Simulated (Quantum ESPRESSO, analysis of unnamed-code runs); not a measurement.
**Be2C (Fm-3m), nudged elastic band: V_Be hop (3.1 Å) (q = −2) (Quantum ESPRESSO)**

Wanted: path and barrier of a jump of Be in Be2C (Fm-3m) at charge −2. The case: V_Be hop (3.1 Å), in a cell of 48 host atoms with 1 Be taken out.

Method: Quantum ESPRESSO plane-wave DFT, PBE, SSSP 1.3 efficiency PBE potentials; nudged elastic band between two relaxed defect structures at fixed charge in a uniform background, in Quantum ESPRESSO 7.5.

Report form: the programs' logs are mostly left out.

## Step 1: Starting point

The cell holds 47 atoms: 31 Be and 16 C. Cell: a = 7.504 Å, b = 7.504 Å, c = 7.504 Å, α = 109.5°, β = 109.5°, γ = 109.5°. It derives from Be2C (space group Fm-3m). Nearest the centre at fractional (0.125, 0.375, 0.250): C38 at 1.06 Å, Be2 at 1.51 Å, Be18 at 1.53 Å, Be21 at 1.54 Å, C34 at 2.41 Å, C32 at 2.41 Å, C37 at 2.42 Å, C45 at 2.42 Å. The cell carries charge −2.

The cell's shortest repeat is 7.5 Å.

## Step 2: Relaxation of the start point, charge −2

The ends come first: from an unrelaxed start the top is counted from too high an energy, and the barrier comes out too low. Small random displacements break the symmetry of the ideal sites, so that the defect can distort if it gains by it. The charge of −2 is set by the electron count, and a uniform background keeps the cell neutral.

File pw.in:

```
&CONTROL
  calculation = 'relax'
  prefix = 'pwscf'
  outdir = './tmp'
  pseudo_dir = './pseudo'
  tprnfor = .true.
  disk_io = 'low'
  nstep = 70
  forc_conv_thr = 0.00078
  etot_conv_thr = 0.0001
/
&SYSTEM
  ibrav = 0
  nat = 47
  ntyp = 2
  ecutwfc = 55
  ecutrho = 440
  nbnd = 99
  occupations = 'fixed'
  tot_charge = -2
  nosym = .true.
/
&ELECTRONS
  conv_thr = 5d-08
  electron_maxstep = 100
  mixing_beta = 0.5
/
&IONS
  ion_dynamics = 'bfgs'
/
ATOMIC_SPECIES
Be     9.0122 be_pbe_v1.4.uspp.F.UPF
C     12.0110 C.pbe-n-kjpaw_psl.1.0.0.UPF
CELL_PARAMETERS angstrom
  -4.3323814406    4.3323814406    4.3323814406
   4.3323814406   -4.3323814406    4.3323814406
   4.3323814406    4.3323814406   -4.3323814406
ATOMIC_POSITIONS crystal
Be     0.0008931775   -0.0037222194    0.2489974663
Be     0.0014139399    0.2539470050    0.0040933063
Be    -0.0027625742    0.4951177261    0.7474728230
Be    -0.0037967713    0.7507444802    0.4993880078
Be     0.2496743536   -0.0018852190    0.0029066194
Be     0.2494408070    0.2511743429    0.7539327612
Be     0.2542882503    0.7501757949    0.2520172740
Be     0.5031766599    0.0033751046    0.7547173131
[... 35 atom lines left out ...]
C      0.7471394905    0.0006559100    0.2466844699
C      0.7512754885    0.2532774681   -0.0014327491
C      0.7544254924    0.5006359286    0.7508406151
C      0.7539359860    0.7544885592    0.5027185976
K_POINTS gamma
```

The run is started by

```
$ OMP_NUM_THREADS=1 mpirun -n 8 pw.x -in pw.in > pw.out
```

Run time: 85 s. Hardware: 8 MPI ranks of Arm Neoverse V1, shared host; peak memory 1.1 GiB.

Step by step:

| step | energy less that of the first step (eV) |
| --- | --- |
| 0 | 0.0000 |
| 1 | -0.9681 |
| 2 | -1.5019 |
| 3 | -1.6178 |
| 4 | -1.6950 |
| 5 | -1.7187 |
| 6 | -1.7275 |
| 7 | -1.7313 |
| 8 | -1.7327 |
| 9 | -1.7334 |
| 10 | -1.7338 |
| 11 | -1.7340 |

The atoms that moved most (Å):

| atom | dx | dy | dz | length |
| --- | --- | --- | --- | --- |
| Be27 | -0.023 | 0.014 | -0.173 | 0.175 |
| Be26 | -0.008 | -0.169 | -0.028 | 0.171 |
| Be18 | -0.010 | 0.147 | 0.024 | 0.149 |
| Be17 | 0.015 | 0.024 | 0.147 | 0.149 |
| Be21 | 0.141 | -0.018 | 0.015 | 0.143 |
| C38 | -0.069 | -0.080 | 0.084 | 0.135 |
| Be23 | -0.130 | -0.006 | -0.013 | 0.131 |
| C37 | -0.082 | 0.077 | -0.045 | 0.121 |

Neighbours of Be2 at the end:

| atom | distance (Å) |
| --- | --- |
| C38 | 1.808 |
| C33 | 1.882 |
| C45 | 1.888 |
| C32 | 1.888 |
| Be22 | 2.145 |
| Be21 | 2.161 |
| Be18 | 2.162 |
| Be29 | 2.176 |
| Be16 | 2.176 |
| Be28 | 2.188 |

Read from the output:

```
highest filled level                                                                              : 9.902 eV
lowest empty level                                                                                : 11.01 eV
r.m.s. move of the farther half of the atoms                                                      : 0.02400 Å
largest move from the ideal geometry of this structure, a common shift of the far atoms taken out : 0.1688 Å
```

The relaxation gained 1.734 eV and ended with a largest force component of 0.012 eV/Å.

## Step 3: Relaxation of the end point, charge −2

The end point is relaxed in the same cell and settings, so that the two energies compare. Atoms more than 3.2 Å from the middle of the hop start where the first relaxation left them, the nearer ones on or close to their ideal places, with small random displacements.

File pw.in:

```
&CONTROL
  calculation = 'relax'
  prefix = 'pwscf'
  outdir = './tmp'
  pseudo_dir = './pseudo'
  tprnfor = .true.
  disk_io = 'low'
  nstep = 70
  forc_conv_thr = 0.00078
  etot_conv_thr = 0.0001
/
&SYSTEM
  ibrav = 0
  nat = 47
  ntyp = 2
  ecutwfc = 55
  ecutrho = 440
  nbnd = 99
  occupations = 'fixed'
  tot_charge = -2
  nosym = .true.
/
&ELECTRONS
  conv_thr = 5d-08
  electron_maxstep = 100
  mixing_beta = 0.5
/
&IONS
  ion_dynamics = 'bfgs'
/
ATOMIC_SPECIES
Be     9.0122 be_pbe_v1.4.uspp.F.UPF
C     12.0110 C.pbe-n-kjpaw_psl.1.0.0.UPF
CELL_PARAMETERS angstrom
  -4.3323814406    4.3323814406    4.3323814406
   4.3323814406   -4.3323814406    4.3323814406
   4.3323814406    4.3323814406   -4.3323814406
ATOMIC_POSITIONS crystal
Be    -0.0008797078   -0.0015608288    0.2495646942
Be     0.2503318316    0.5011166233    0.4995346082
[... 4 atom lines left out ...]
Be     0.2485981196    0.7487984888    0.2486392334
[... 5 atom lines left out ...]
Be     0.7508093039    0.2493041690    0.2505504445
[... 3 atom lines left out ...]
Be    -0.0011960686    0.2498599384    0.4987572694
Be    -0.0004245380    0.4997375174    0.2510568904
[... 2 atom lines left out ...]
Be     0.2506862934    0.2508544079    0.2516224332
Be     0.2488943275    0.4993517737    0.0003914982
[... 9 atom lines left out ...]
C      0.0015016461    0.0012537841    0.0006999085
[... 1 atom line left out ...]
C      0.0015253277    0.5007551705    0.5002860406
[... 2 atom lines left out ...]
C      0.2507664392    0.2497212881    0.4991651596
C      0.2503121672    0.4989958577    0.2490521195
[... 6 atom lines left out ...]
C      0.7507904656    0.2514128072    0.0000718807
[... 1 atom line left out ...]
C      0.7491638681    0.7501514969    0.5024239538
K_POINTS gamma
```

It took 87 s on 8 MPI ranks; peak memory 1.1 GiB; 12 min of CPU time.

The steps of the relaxation:

| step | energy less that of the first step (eV) |
| --- | --- |
| 0 | 0.0000 |
| 1 | -1.1548 |
| 2 | -1.7186 |
| 3 | -1.8207 |
| 4 | -1.9022 |
| 5 | -1.9315 |
| 6 | -1.9378 |
| 7 | -1.9426 |
| 8 | -1.9444 |
| 9 | -1.9449 |
| 10 | -1.9454 |
| 11 | -1.9458 |

The atoms that moved most (Å):

| atom | dx | dy | dz | length |
| --- | --- | --- | --- | --- |
| Be21 | -0.009 | -0.162 | 0.001 | 0.162 |
| Be18 | -0.161 | -0.005 | 0.009 | 0.161 |
| Be28 | 0.006 | 0.008 | 0.156 | 0.156 |
| Be26 | -0.007 | 0.155 | -0.009 | 0.155 |
| Be16 | 0.152 | 0.004 | 0.004 | 0.152 |
| Be29 | 0.004 | 0.145 | 0.002 | 0.145 |
| Be22 | -0.005 | -0.001 | -0.144 | 0.144 |
| Be23 | 0.144 | -0.001 | -0.009 | 0.144 |

Neighbours of Be2 at the end:

| atom | distance (Å) |
| --- | --- |
| C38 | 1.808 |
| C43 | 1.883 |
| C34 | 1.887 |
| C37 | 1.888 |
| Be27 | 2.145 |
| Be18 | 2.161 |
| Be21 | 2.161 |
| Be23 | 2.175 |
| Be26 | 2.176 |
| Be17 | 2.187 |

Read from the output:

| Quantity | Value |
| --- | --- |
| highest filled level | 9.902 eV |
| lowest empty level | 11.01 eV |
| r.m.s. move of the farther half of the atoms | 0.02423 Å |
| largest move from the ideal geometry of this structure, a common shift of the far atoms taken out | 0.1673 Å |

The relaxation gained 1.946 eV and ended with a largest force component of 0.014 eV/Å. The end lies within 1 meV of the start.

## Step 4: Nudged elastic band, charge −2

3 movable images are laid between the ends on straight lines. Each image feels the true force across the path and a spring force along it. The highest image is set to climb to the top of the path.

This step: Quantum ESPRESSO plane-wave DFT, PBE, SSSP 1.3 efficiency PBE potentials; nudged elastic band between two relaxed defect structures at fixed charge in a uniform background.

File neb.in:

```
BEGIN
BEGIN_PATH_INPUT
&PATH
  restart_mode = 'from_scratch'
  string_method = 'neb'
  nstep_path = 45
  ds = 1.5
  opt_scheme = 'broyden'
  num_of_images = 5
  k_max = 0.3
  k_min = 0.2
  CI_scheme = 'auto'
  path_thr = 0.05
/
END_PATH_INPUT
BEGIN_ENGINE_INPUT
&CONTROL
  prefix = 'pwscf'
  outdir = './tmp'
  pseudo_dir = './pseudo'
  disk_io = 'low'
/
&SYSTEM
  ibrav = 0
  nat = 47
  ntyp = 2
  ecutwfc = 55
  ecutrho = 440
  nbnd = 99
  occupations = 'fixed'
  tot_charge = -2
  nosym = .true.
/
&ELECTRONS
  conv_thr = 5d-08
  electron_maxstep = 100
  mixing_beta = 0.5
/
ATOMIC_SPECIES
Be     9.0122 be_pbe_v1.4.uspp.F.UPF
C     12.0110 C.pbe-n-kjpaw_psl.1.0.0.UPF
CELL_PARAMETERS angstrom
  -4.3323814406    4.3323814406    4.3323814406
   4.3323814406   -4.3323814406    4.3323814406
   4.3323814406    4.3323814406   -4.3323814406
BEGIN_POSITIONS
FIRST_IMAGE
ATOMIC_POSITIONS crystal
Be     0.0052407308    0.0016907618    0.2553375578
Be     0.0053366670    0.2549927905    0.0024518744
Be    -0.0031440269    0.4994390363    0.7446899725
Be    -0.0033845795    0.7440883580    0.5000662384
Be     0.2498158287   -0.0005633626    0.0000272687
Be     0.2498173671    0.2465340493    0.7447516982
Be     0.2498996839    0.7442003114    0.2470698614
Be     0.5029967272   -0.0026799395    0.7532070939
Be     0.4944170952    0.2462365748    0.5000064940
Be     0.4944987029    0.4994989654    0.2470793756
Be     0.5029591901    0.7525768663   -0.0022908056
Be     0.7499955552   -0.0003632922    0.5000748444
Be     0.7520506625    0.2547957725    0.2552982450
Be     0.7498225859    0.4994766294    0.0000783996
Be     0.7476393936    0.7525563219    0.7531371351
Be    -0.0001170366   -0.0004225523    0.7501147039
Be     0.0177238592    0.2673577178    0.4998308148
Be     0.0177612638    0.4995950939    0.2680475143
Be    -0.0001525552    0.7494041757    0.0000282001
Be     0.2498064655   -0.0039420351    0.5001631706
Be     0.2498530323    0.2674032316    0.2679998297
Be     0.2499742325    0.4996716983   -0.0032356632
Be     0.2498700139    0.7315382299    0.7319580338
Be     0.4999066672   -0.0005347827    0.2500218910
Be     0.4997886410    0.2495097932    0.0000509587
Be     0.4819146097    0.4994381702    0.7320246916
Be     0.4821330237    0.7318433722    0.5001462121
Be     0.7533644318    0.0029602727    0.0034440881
Be     0.7499023257    0.2494981837    0.7501193680
Be     0.7463522852    0.4993337914    0.5000469363
Be     0.7498042127    0.7494708407    0.2500182390
C      0.0009354913    0.0019557212    0.0025374035
C      0.0012561885    0.2509514208    0.7490231141
C     -0.0148258091    0.4994622647    0.4999940828
C      0.0012044258    0.7484008377    0.2514384393
C      0.2498612143   -0.0029399559    0.7486501758
C      0.2498566411    0.2348342714    0.5000324199
C      0.2499156785    0.4995911251    0.2355178159
C      0.2498807410    0.7480963392   -0.0024296671
C      0.4984585543   -0.0029564678    0.5000409203
C      0.4987851443    0.2508959896    0.2514626976
C      0.4984338480    0.4995514134   -0.0023912661
C      0.5144949322    0.7641580876    0.7646052181
C      0.7523306024    0.0019695875    0.2510890867
C      0.7522930085    0.2505783627    0.0025063383
C      0.7474015085    0.4994590797    0.7486436773
C      0.7474140182    0.7481444191    0.5000646081
LAST_IMAGE
ATOMIC_POSITIONS crystal
Be    -0.0013280933   -0.0048055265    0.2418277514
Be     0.2514867963    0.5012397956    0.4947423393
[... 4 atom lines left out ...]
Be     0.2517043691    0.7460013458    0.2502595163
[... 2 atom lines left out ...]
Be     0.4962737683    0.5014626977    0.2502515097
[... 6 atom lines left out ...]
Be    -0.0015226087    0.2482194328    0.4936233581
Be    -0.0013925383    0.4805303783    0.2293496984
[... 2 atom lines left out ...]
Be     0.2307830448    0.2483431254    0.2293372619
[... 5 atom lines left out ...]
Be     0.5019347912    0.7516906297    0.5006560599
[... 4 atom lines left out ...]
C     -0.0013866938   -0.0163314269   -0.0027580287
[... 1 atom line left out ...]
C     -0.0013975597    0.4969477427    0.4948089891
[... 2 atom lines left out ...]
C      0.2472009708    0.2483285282    0.4948141790
C      0.2630985137    0.5128578803    0.2618565508
[... 6 atom lines left out ...]
C      0.7339235244    0.2483446695   -0.0027460593
[... 1 atom line left out ...]
C      0.7495542484    0.7507774554    0.4996696378
END_POSITIONS
K_POINTS gamma
END_ENGINE_INPUT
END
```

The run is started by

```
$ OMP_NUM_THREADS=1 mpirun -n 8 neb.x -ni 2 -inp neb.in > neb.out
```

Elapsed: 9.4 min, on 8 MPI ranks; peak memory 1.9 GiB; 75 min of CPU time.

Images along the path:

| image | path (Å) | energy (eV) | Be2: x, y, z (Å) |
| --- | --- | --- | --- |
| 0 | 0.000 | 0.0000 | 1.092, -1.071, 1.117 |
| 1 | 1.033 | 1.6668 | 1.639, -0.525, 0.643 |
| 2 | 1.880 | 2.9416 | 2.159, -0.004, 0.385 |
| 3 | 2.727 | 1.6688 | 2.679, 0.515, 0.642 |
| 4 | 3.758 | 0.0000 | 3.225, 1.061, 1.118 |

Numbers from this step:

* barrier forward: 2.942 eV
* barrier backward: 2.942 eV
* end less start: 2.98e-5 eV
* hop length: 3.016 Å

The band met its tolerance of 0.05 eV/Å after 16 iterations, with image 2 on top (the start counts as 0). Be2, which moves farthest between the ends, has 4 C at 1.81 to 1.89 Å nearest at the start and 1 C at 1.82 Å and 2 Be at 1.84 Å at the top. In at least one step between neighbouring images a covalent bond changes partner or an atom goes far. The images sample such a step coarsely, so the top may lie higher.

## Step 5: What came out

```
barrier forward                         : 2.94 eV (in doubt, see below)
barrier backward                        : 2.94 eV
end less start                          : 0.00 eV
hop length                              : 3.02 Å
band iterations, as the log counts them : 16
```

What this shows: The top of the band lies 2.94 eV above the start and 2.94 eV above the end, which are alike in energy and neighbours. In at least one step between neighbouring images a covalent bond changes partner or an atom goes far. The images sample such a step coarsely, so the top may lie higher. The order of the top as a saddle was not checked for all atoms, so a bent path could be lower. No image-charge correction is applied; it largely cancels along a path if the charge stays localised alike. Keep in mind: sampling at the zone centre alone can move energies of charged and open-shell states by tenths of an eV or more in cells of this size; periodic copies of the defect are only 7.5 Å apart.

[Logs are printed without paths, hosts, clocks, repeated set-up lines and the standing remarks that a program may print on its own settings, such as how far it seeks lower states.]

[Hosts, paths, dates, database ids (printed as entryN), source tags and the programs' standing remarks are cut or masked in the printed files.]
